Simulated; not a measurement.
# Where Ni_Mg puts its levels in the gap of MgH2 (P4_2/mnm)

Wanted: the transition levels of a substitutional impurity in MgH2 (P4_2/mnm), from a cell of 72 host atoms with 1 Mg taken out and 1 Ni put in.

Program: an electronic-structure code. Level of theory: place-levels on PBEsol runs: charge-transition levels and formation energies with image-charge correction and potential alignment at the atomic sites. Results are calculated unless marked as measured.

## (1) Set-up

The cell holds 72 atoms: 23 Mg, 48 H and 1 Ni. Cell: a = 8.954 Å, b = 8.954 Å, c = 9.023 Å, α = 90.0°, β = 90.0°, γ = 90.0°. It derives from MgH2 (space group P4_2/mnm). Nearest the centre at fractional (0.500, 0.500, 0.667): Ni68 at 0.00 Å, H15 at 1.93 Å, H71 at 1.93 Å, H28 at 1.95 Å, H48 at 1.95 Å, H34 at 1.95 Å, H54 at 1.95 Å, Mg62 at 3.01 Å.

The host's dielectric constants go in as inputs: (4.16, 4.16, 4.21) for the electrons alone, (11.89, 11.89, 8.50) with the ions, from a response run on this crystal (DFPT, PBEsol) at that run's own cell.

The cell's shortest repeat is 9.0 Å.

## (2) What was run first

A transition level is the Fermi level at which two charge states cost the same, so each charge needs its own total energy, at its own relaxed structure.

Random displacements of about 0.05 Å break the site symmetry at the start, so that the relaxation can reach a distorted minimum if there is one. Forces are taken at one point at (¼, ¼, ¼). The cell holds 1 electron more than the neutral one, with a uniform background that keeps it neutral on the whole. The electron count is odd, so at least one spin is unpaired; this run locks the moment at 1 μB.

The sampling was tested on the host first: at the k-points planned (1x1x1 shifted 0.25 0.25 0.25) its energy lies 0.000 eV an atom from the dense-mesh value, under the bound of 0.02 eV set for this test; that bounds the host's error, not the defect's.

One state's input; the others differ in charge, spin, start and seed, and in occupations where the table says so.

File qm1_M1.relax/input.yaml:

```yaml
crystal:
  lattice:
    - [8.95437031, 0.0, 0.0]
    - [0.0, 8.95437031, 0.0]
    - [0.0, 0.0, 9.0232221]
  atoms:
    - { symbol: Mg, position: [0.25, 0.25, 0.16666667] }
    - { symbol: Mg, position: [0.0, 0.0, 0.0] }
[... 4 atom lines left out ...]
    - { symbol: Mg, position: [0.25, 0.25, 0.5] }
[... 5 atom lines left out ...]
    - { symbol: Mg, position: [0.25, 0.25, 0.83333333] }
[... 1 atom line left out ...]
    - { symbol: H, position: [0.34777188, 0.34777188, 0.66666667] }
[... 9 atom lines left out ...]
    - { symbol: Mg, position: [0.25, 0.75, 0.5] }
[... 2 atom lines left out ...]
    - { symbol: H, position: [0.40222812, 0.59777188, 0.5] }
[... 2 atom lines left out ...]
    - { symbol: Mg, position: [0.25, 0.75, 0.83333333] }
[... 1 atom line left out ...]
    - { symbol: H, position: [0.34777188, 0.84777188, 0.66666667] }
    - { symbol: H, position: [0.40222812, 0.59777188, 0.83333333] }
    - { symbol: H, position: [0.15222812, 0.65222812, 0.66666667] }
[... 7 atom lines left out ...]
    - { symbol: Mg, position: [0.75, 0.25, 0.5] }
[... 4 atom lines left out ...]
    - { symbol: H, position: [0.59777188, 0.40222812, 0.5] }
    - { symbol: Mg, position: [0.75, 0.25, 0.83333333] }
[... 1 atom line left out ...]
    - { symbol: H, position: [0.84777188, 0.34777188, 0.66666667] }
[... 1 atom line left out ...]
    - { symbol: H, position: [0.65222812, 0.15222812, 0.66666667] }
    - { symbol: H, position: [0.59777188, 0.40222812, 0.83333333] }
[... 1 atom line left out ...]
    - { symbol: Mg, position: [0.5, 0.5, 0.0] }
[... 4 atom lines left out ...]
    - { symbol: Mg, position: [0.75, 0.75, 0.5] }
    - { symbol: Mg, position: [0.5, 0.5, 0.33333333] }
[... 5 atom lines left out ...]
    - { symbol: Ni, position: [0.5, 0.5, 0.66666667], spin: 1.0 }
[... 2 atom lines left out ...]
    - { symbol: H, position: [0.65222812, 0.65222812, 0.66666667] }
    - { symbol: H, position: [0.59777188, 0.90222812, 0.83333333] }
  host:
    repeats: [2, 2, 3]
    atoms:
      - { symbol: Mg, position: [0.5, 0.5, 0.5] }
      - { symbol: Mg, position: [0.0, 0.0, 0.0] }
      - { symbol: H, position: [0.69554375, 0.69554375, 0.0] }
      - { symbol: H, position: [0.80445625, 0.19554375, 0.5] }
      - { symbol: H, position: [0.30445625, 0.30445625, 0.0] }
      - { symbol: H, position: [0.19554375, 0.80445625, 0.5] }
total_charge: -1
basis:
  ecutwfc: 420
  xc_grid: 2
hamiltonian:
  xc: pbesol
kpoints:
  mp_grid: { grid: [1, 1, 1], shift: [0.25, 0.25, 0.25] }
magnetization:
  spin_polarized: true
  initial_magnetization: 1
  spin_locking: { lock_magnetization: hard }
scf:
  occupations: { method: fixed }
  max_iter: 80
output:
  forces: true
  charged_corrections:
    epsilon: [4.16, 4.16, 4.21]
    static_epsilon: [11.89, 11.89, 8.5]
    defect_position: [0.5, 0.5, 0.666667]
relax:
  f_tol: 0.02
  max_steps: 80
  random_displacement: { amplitude: 0.05, seed: 9594 }
checkpoint:
  write: "../qm1_M1.relax.run"
  compress: false
  write_wavefunctions: true
  write_every: 100000
```

Launch:

```sh
dft run input.yaml --threads 4 --pin off --max-ram 7536MiB --backend cpu --events-out ev --progress --plain --runs-dir out
```

The relaxed structure is kept and the sampling changed to a 2×2×2 shifted mesh.

The run of this state that the levels use, under PBEsol:

File qm1_M1.point/input.yaml:

```yaml
crystal:
  checkpoint: "../qm1_M1.relax.run"
  host: checkpoint
total_charge: -1
basis:
  ecutwfc: 420
  xc_grid: 2
hamiltonian:
  xc: pbesol
kpoints:
  mp_grid: { grid: [2, 2, 2], shift: [0.5, 0.5, 0.5] }
magnetization:
  spin_polarized: true
  initial_magnetization: 1
  spin_locking: { lock_magnetization: hard }
scf:
  occupations: { method: fermi_dirac, width: 0.01 }
  max_iter: 80
output:
  forces: true
  eigenvalues: true
  charged_corrections:
    epsilon: [4.16, 4.16, 4.21]
    static_epsilon: [11.89, 11.89, 8.5]
    defect_position: [0.5, 0.5, 0.666667]
  eigenstates: { localisation: true }
  populations: true
  efg: {}
checkpoint:
  read: "../qm1_M1.relax.run"
  write: "../qm1_M1.point.run"
  compress: false
  write_wavefunctions: false
  write_every: 100000
```

Relaxations under PBEsol at one point at (¼, ¼, ¼); times on 4 threads of Arm Neoverse N1, shared host:

```tsv
charge	moment (μB)	occupations	outcome	steps	largest displacement against the far atoms (Å)	time
−1	1	fixed	converged	5	0.24	2.8 min
0	0	fixed	converged	11	0.41	3.2 min
0	2	fixed	converged	6	0.28	2.5 min
+1	1	fixed	converged	10	0.43	3.8 min
+1	3	fixed	converged	6	0.28	4.7 min
```

Single points under PBEsol at a 2×2×2 shifted mesh; times on 4 threads of Arm Neoverse N1, shared host:

```tsv
charge	moment (μB)	occupations	outcome	time
−1	1	fermi-dirac	converged	3.1 min
0	0	fermi-dirac	converged	85 s
0	2	fermi-dirac	converged	3 min
+1	1	fermi-dirac	converged	3 min
+1	3	fermi-dirac	converged	5.1 min
```

Distances (Å) from Ni68 to the nearest atoms after relaxation with PBEsol:

```tsv
charge	moment (μB)	1.	2.	3.	4.	5.	6.
−1	1	H 1.68	H 1.68	H 1.76	H 1.76	H 1.77	H 1.77
0	0	H 1.56	H 1.56	H 1.57	H 1.57	H 1.91	H 1.91
0	2	H 1.68	H 1.68	H 1.68	H 1.68	H 1.69	H 1.69
+1	1	H 1.55	H 1.55	H 1.55	H 1.55	H 1.68	H 1.68
+1	3	H 1.69	H 1.69	H 1.69	H 1.69	H 1.69	H 1.69
```

## (3) place-levels, PBEsol

A charged cell interacts with its images and the background, and its potential has another zero than the host's. place-levels removes the first by a point-charge model, screened by the static dielectric constant since the ions have relaxed around the charge, and the second by comparing potentials at atoms far from the defect.

The host is a run of the defect-free crystal in the same cutoffs, grids and k-points, so that basis and sampling errors cancel in part in the differences. Its band edges come from a run of the primitive cell that searches the zone for them. The host is run in a cell of 18 atoms on a matching mesh. Chemical potentials are energies per atom of Mg (hcp) and Ni (fcc), run with the same functional and cutoff.

File levels.point.yaml:

```yaml
host:
  run: host.point.run
  levels_from: { run: edges.point.run }
states: [qm1_M1.point.run, q0.point.run, q0_M2.point.run, qp1_M1.point.run, qp1_M3.point.run]
geometry_from:
  qm1_M1.point.run: qm1_M1.relax.run
  q0.point.run: q0.relax.run
  q0_M2.point.run: q0_M2.relax.run
  qp1_M1.point.run: qp1_M1.relax.run
  qp1_M3.point.run: qp1_M3.relax.run
  host.point.run: host.relax.run
chemical_potentials:
  Mg:
    energy: -1912.053531
    dataset: "<sha256 of the dataset>"
  Ni:
    energy: -5804.971644
    dataset: <sha256 of the dataset>
epsilon: [4.16, 4.16, 4.21]
static_epsilon: [11.89, 11.89, 8.5]
vertical:
  - { from: qm1_M1.point.run, to: qm1_M1.point_neutral.run }
  - { from: qp1_M1.point.run, to: qp1_M1.point_neutral.run }
  - { from: qp1_M3.point.run, to: qp1_M3.point_neutral.run }
```

Launch:

```sh
dft place-levels levels.point.yaml -- --threads 4 --pin off --max-ram 7536MiB
```

Numbers of over 12 decimals in the logs are rounded to 6 here.

The log of the run:

```text
[... repeated set-up lines and file paths are left out, and long positions are rounded to six places ...]
(+1/0) 1.718 eV above the valence edge, 1.755 eV under the conduction edge
(0/-1) 2.778 eV above the valence edge, 0.695 eV under the conduction edge
formation energy of charge +1: -0.045 eV with the Fermi level at the valence edge
formation energy of charge 0: +1.673 eV with the Fermi level at the valence edge
formation energy of charge -1: +4.451 eV with the Fermi level at the valence edge
vertical -1 to 0: no energy, since no alignment is typed
  the change from vertical[0].from (qm1_M1.point.run) to vertical[0].to (qm1_M1.point_neutral.run): by its spins about the atoms it stands at 0.500 0.500 0.667, with an rms radius of about 2.1 Å (1.3 1.3 1.1 Å across the planes of the cell's vectors); [...]
vertical +1 to 0: no energy, since no alignment is typed
  the change from vertical[1].from (qp1_M1.point.run) to vertical[1].to (qp1_M1.point_neutral.run): by its spins about the atoms it stands at 0.500 0.499 0.667, with an rms radius of about 2.3 Å (1.3 1.3 1.4 Å across the planes of the cell's vectors); [...]
vertical +1 to 0: no energy, since no alignment is typed
  the change from vertical[2].from (qp1_M3.point.run) to vertical[2].to (qp1_M3.point_neutral.run): by its potential at epsilon [4.16, 4.16, 4.21] it stands at 0.507 0.494 0.665, with an rms radius of about 5.2 Å (3.3 3.0 2.8 Å across the planes of the cell's [...]
  edges by pbesol of host.levels_from (edges.point.run), its mesh sampled to repeats of 26.86 Å (the valence edge +0.038 eV and the conduction edge -0.229 eV from those of the host's own run), gap 3.473 eV; the host is sampled to repeats of 25.33 Å
  the defect's cells are sampled to repeats of 25.33 Å, like sampling
  charge +1: -50548.4223 eV with its correction of +0.237 eV, at epsilon [11.89, 11.89, 8.5], aligned at sites: +0.0256 eV, mean over 37 atomic sites at or beyond 4.48 Å from the defect at [0.5000, 0.5000, 0.6667], with -0.007387 for the charge's moments and [...]
  charge 0: +0.000 eV for its dipole among its images, +0.000 omitted
  charge -1: -50539.9203 eV with its correction of +0.114 eV, at epsilon [11.89, 11.89, 8.5], aligned at sites: +0.0980 eV, mean over 37 atomic sites at or beyond 4.48 Å from the defect at [0.5000, 0.5000, 0.6667], with +0.000000 for the charge's moments and [...]
  charge +1: states[4] (qp1_M3.point.run) stands 1.815 eV higher, with a moment of 3.00 μB against 1.00
  states[4] (qp1_M3.point.run): levels filled in part (TS 0.006 eV): its energy is of no whole electron's
  charge 0: states[1] (q0.point.run) stands 0.347 eV higher, with a moment of 0.00 μB against 2.00
  of states[3] (qp1_M1.point.run): its displacements don't fall off away from the defect: farther atoms stand 0.026 Å off the host's places. [...]
  of states[2] (q0_M2.point.run): its displacements don't fall off away from the defect: farther atoms stand 0.013 Å off the host's places. [...]
  of states[0] (qm1_M1.point.run): its displacements don't fall off away from the defect: farther atoms stand 0.014 Å off the host's places. [...]
  of states[4] (qp1_M3.point.run): it parts from the run at its places by a charge that spreads by about 3.3 Å along one vector (1.6 Å or more is wide), by its potential at epsilon [4.16, 4.16, 4.21], taken for that of held ions (one typed too small widens [...]
  of states[1] (q0.point.run): its displacements don't fall off away from the defect: farther atoms stand 0.029 Å off the host's places. [...]
  of vertical[0].from (qm1_M1.point.run): its displacements don't fall off away from the defect: farther atoms stand 0.014 Å off the host's places. [...]
  vertical[0].to (qm1_M1.point_neutral.run): levels filled in part (TS 0.018 eV): its energy is of no whole electron's
  of vertical[0].to (qm1_M1.point_neutral.run): its displacements don't fall off away from the defect: farther atoms stand 0.014 Å off the host's places. [...]
  of vertical[1].from (qp1_M1.point.run): its displacements don't fall off away from the defect: farther atoms stand 0.026 Å off the host's places. [...]
  vertical[1].to (qp1_M1.point_neutral.run): levels filled in part (TS 0.007 eV): its energy is of no whole electron's
  of vertical[1].to (qp1_M1.point_neutral.run): its displacements don't fall off away from the defect: farther atoms stand 0.026 Å off the host's places. [...]
  vertical[2].from (qp1_M3.point.run): levels filled in part (TS 0.006 eV): its energy is of no whole electron's
  of vertical[2].from (qp1_M3.point.run): its displacements don't fall off away from the defect: farther atoms stand 0.014 Å off the host's places. [...]
  vertical[2].to (qp1_M3.point_neutral.run): levels filled in part (TS 0.018 eV): its energy is of no whole electron's
  of vertical[2].to (qp1_M3.point_neutral.run): its displacements don't fall off away from the defect: farther atoms stand 0.014 Å off the host's places. [...]
```

It took 0.91 s on 4 threads of Arm Neoverse N1, shared host.

Levels between the charges placed, in eV above the valence top:

```tsv
	gap (eV)	(+1/0)	(0/−1)
PBEsol	3.47	1.72	2.78
```

Corrections by state:

```tsv
charge	moment (μB)	image terms and alignment (eV)	band filling (eV)	ε used	over the lowest of its charge, as the program ranks them, band filling apart (eV)
+1	1.0	0.237	-	principal values (8.50, 11.89, 11.89)	0.000
0	2.0	0.000	-	-	0.000
−1	1.0	0.114	-	principal values (8.50, 11.89, 11.89)	0.000
+1	3.0	0.168	-	principal values (8.50, 11.89, 11.89)	1.815
0	0.0	0.000	-	-	0.347
```

The charged structures listed were also run neutral, and place-levels reads from each pair, by the potential or the spins, how wide the charge is by which they differ; that can be the carrier of either run.

```tsv
charge	rms radius (Å)	spread where it is widest against the cell (Å)	wide from (Å)	reading
+1	2.3	1.40	1.56	narrow
−1	2.1	1.27	1.55	narrow
```

The neutral runs of these pairs need not share the spin of the lowest neutral state, and very wide values only mean spread over the cell.

From the program's caveats on the states, each cut to its opening words:

- charge +1 (1 μB): its displacements don't fall off away from the defect: farther atoms stand 0.026 Å off the host's places
- charge 0 (2 μB): its displacements don't fall off away from the defect: farther atoms stand 0.013 Å off the host's places
- charge 0 (2 μB): flagged: stability check not made
- charge −1 (1 μB), +1 (3 μB): its displacements don't fall off away from the defect: farther atoms stand 0.014 Å off the host's places
- charge +1 (3 μB): it parts from the run at its places by a charge that spreads by about 3.3 Å along one vector (1.6 Å or more is wide), by its potential at epsilon [4.16, 4.16, [...]
- charge +1 (3 μB): its moments are held at its close (magnetization.spin_locking), by a field of 0.727 eV a Bohr magneton, and its energy and levels are of the state that this [...]
- charge 0: its displacements don't fall off away from the defect: farther atoms stand 0.029 Å off the host's places

The host's formation energy from the elements is -0.207 eV per atom; it sets how far the chemical potentials can move.

Limit set by the element alone; other compounds of these elements are not counted. Chemical potentials from the elements' reference states: H 0.00 eV, Mg -0.62 eV, Ni 0.00 eV. Formation energy by charge state (H-rich; gap 3.47 eV):

```tsv
charge	at valence top (eV)	at conduction bottom (eV)	correction included (eV)
+1	-0.67	2.81	0.24
0	1.05	1.05	0.00
−1	3.83	0.36	0.11
```

(Fermi level (eV), lowest formation energy (eV)): (0.00, -0.67), (0.32, -0.35), (0.63, -0.04), (0.95, 0.28), (1.26, 0.59), (1.58, 0.91), (1.90, 1.05), (2.21, 1.05), (2.53, 1.05), (2.84, 0.99), (3.16, 0.67), (3.47, 0.36)

Limit set by the element alone; other compounds of these elements are not counted. Chemical potentials from the elements' reference states: Mg 0.00 eV, H -0.31 eV, Ni 0.00 eV. Formation energy by charge state (Mg-rich; gap 3.47 eV):

```tsv
charge	at valence top (eV)	at conduction bottom (eV)	correction included (eV)
+1	-0.05	3.43	0.24
0	1.67	1.67	0.00
−1	4.45	0.98	0.11
```

Fermi level (eV), lowest formation energy (eV) and a bar from the least value:
```
     0.00      -0.05 
     0.32       0.27 ######
     0.63       0.59 ###########
     0.95       0.90 #################
     1.26       1.22 ######################
     1.58       1.53 ############################
     1.90       1.67 ##############################
     2.21       1.67 ##############################
     2.53       1.67 ##############################
     2.84       1.61 #############################
     3.16       1.29 #######################
     3.47       0.98 ##################
```

## (4) The same at the relaxations' own k-points

The relaxations' own energies give the levels at their sampling, for comparison.

File levels.relax_mesh.yaml:

```yaml
host:
  run: host.relax.run
  levels_from: { run: edges.relax.run }
states: [qm1_M1.relax.run, q0.relax.run, q0_M2.relax.run, qp1_M1.relax.run, qp1_M3.relax.run]
chemical_potentials:
  Mg:
    energy: -1912.053531
    dataset: "<sha256 of the dataset>"
  Ni:
    energy: -5804.971644
    dataset: <sha256 of the dataset>
```

Launch:

```sh
dft place-levels levels.relax_mesh.yaml -- --threads 4 --pin off --max-ram 7536MiB
```

The log of the run:

```text
(+1/0) 1.702 eV above the valence edge, 1.771 eV under the conduction edge
(0/-1) 2.787 eV above the valence edge, 0.687 eV under the conduction edge
formation energy of charge +1: -0.032 eV with the Fermi level at the valence edge
formation energy of charge 0: +1.671 eV with the Fermi level at the valence edge
formation energy of charge -1: +4.458 eV with the Fermi level at the valence edge
  edges by pbesol of host.levels_from (edges.relax.run), its mesh sampled to repeats of 26.86 Å (the valence edge +0.038 eV and the conduction edge -0.229 eV from those of the host's own run), gap 3.473 eV; the host is sampled to repeats of 12.66 Å
[... the lines on each state left out ...]
```

Wall time 0.31 s (4 threads).

Levels between neighbouring charges, in eV above the valence top:

```tsv
	gap (eV)	(+1/0)	(0/−1)
one point at (¼, ¼, ¼)	3.47	1.70	2.79
a 2×2×2 shifted mesh	3.47	1.72	2.78
```

Going from one point at (¼, ¼, ¼) to a 2×2×2 shifted mesh moves the levels that carry no band-filling term by up to 0.02 eV and formation energies against the elements by up to 0.01 eV.

## (5) Results

```yaml
gap_of_the_host: 3.47 eV (PBEsol)
level_plus_1_over_0: 1.72 eV above the valence top
level_0_minus_1: 2.78 eV above the valence top
lowest_of_the_charges_placed_just_above_the_valence_top_0p02_ev: +1
lowest_of_the_charges_placed_just_below_the_conduction_bottom_0p02_ev: −1
lowest_formation_energy_at_mid_gap_of_the_charges_run_h_rich: 1.05 eV
lowest_formation_energy_at_mid_gap_of_the_charges_run_mg_rich: 1.67 eV
```

Of the charges placed (−1, 0 and +1), the lowest changes at 1.72 eV (+1/0) and 2.78 eV (0/−1) above the valence top, in a gap of 3.47 eV. Charges above +1 and below −1 were not placed, so these runs say nothing of levels that involve them. States placed: +1 at 1 μB and 3 μB; 0 at 2 μB and 0 μB; −1 at 1 μB. Other spin states or structures, where not listed, weren't placed. Ni is taken at its element; compounds, which aren't counted here, bound the chemical potentials and would shift these formation energies. Going from one point at (¼, ¼, ¼) to a 2×2×2 shifted mesh moves the levels that carry no band-filling term by up to 0.02 eV and formation energies against the elements by up to 0.01 eV. Keep in mind: the images are only 9.0 Å apart; PBEsol makes the gap too small and tends to spread out bound carriers.

[Logs are printed without paths, hosts, clocks, repeated set-up lines and the standing remarks that a program may print on its own settings, such as how far it seeks lower states.]

[Hosts, paths, dates, database ids (printed as entryN), source tags and the programs' standing remarks are cut or masked in the printed files.]

[Where a table of states has a column of steps, it counts the stored structures, which are thinned; the runs took as many ionic steps or more.]

[A defect's name tells the site on which it was built; relaxed atoms can leave that site.]

[For some hosts the program warned that the k-mesh of the response run may be too coarse for force constants and the static dielectric constant; such warnings are not shown here.]
